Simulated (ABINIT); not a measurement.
Planning a run of ABINIT 10.8.3 on LiBr (Fm-3m). The input:

```
acell 3*1.0 Angstrom
rprim 
  0.000000000000 2.750650000000 2.750650000000
  2.750650000000 0.000000000000 2.750650000000
  2.750650000000 2.750650000000 0.000000000000
ntypat 2
znucl 3 35
natom 2
typat 1 2
xred 
  0.000000000000 0.000000000000 0.000000000000
  0.500000000000 0.500000000000 0.500000000000
pp_dirpath "pseudos"
pseudos "Li.upf, Br.upf"
ecut 33
ngkpt 4 4 4
nshiftk 1
shiftk 0 0 0
kptopt 1
chksymbreak 0
istwfk *1
occopt 1
irdwfk 1
optdriver 4
nband 36
gwcalctyp 27
ecutsigx 33
symsigma 0
nkptgw 8
kptgw 
  0.0000000000 0.0000000000 0.0000000000
  0.2500000000 0.0000000000 0.0000000000
  0.5000000000 0.0000000000 0.0000000000
  0.2500000000 0.2500000000 0.0000000000
  0.5000000000 0.2500000000 0.0000000000
  -0.2500000000 0.2500000000 0.0000000000
  0.5000000000 0.5000000000 0.0000000000
  -0.2500000000 0.5000000000 0.2500000000
bdgw 
  1 15
  1 15
  1 15
  1 15
  1 15
  1 15
  1 15
  1 15
ecuteps 4
irdscr 1
indata_prefix "in"
outdata_prefix "out"
tmpdata_prefix "tmp"
```

```sh
OMP_NUM_THREADS=1 mpirun -n 4 abinit run.abi > log
```

**Question.** How long will it take on 4 MPI ranks of Intel Xeon Platinum 8259CL at 2.50GHz (Skylake/Cascade Lake), shared host, and how much memory?

It took 40 s; on shared hardware allow 20 s to 79 s. Peak host memory was 1.0 GiB.

[Paths, hosts, dates, memory and timing lines, banners, echoed tables and standing remarks are left out of the program output.]

[Logs are printed without paths, hosts, clocks, repeated set-up lines and the standing remarks that a program may print on its own settings, such as how far it seeks lower states.]

[Runs of the session that timed out or met a known fault of the program may be left out.]

[Hosts, paths, dates, database ids (printed as entryN), source tags and the programs' standing remarks are cut or masked in the printed files.]

[G0W0 gaps are taken among the corrected bands and points alone; a level outside them can change the order at an edge.]

[Where the unnamed code stands beside ABINIT at settings called matched, ABINIT's density can come from a denser mesh and the files from another edition; pairs whose starting gaps differed by over 0.03 eV were left out, so agreement reads better than it is.]
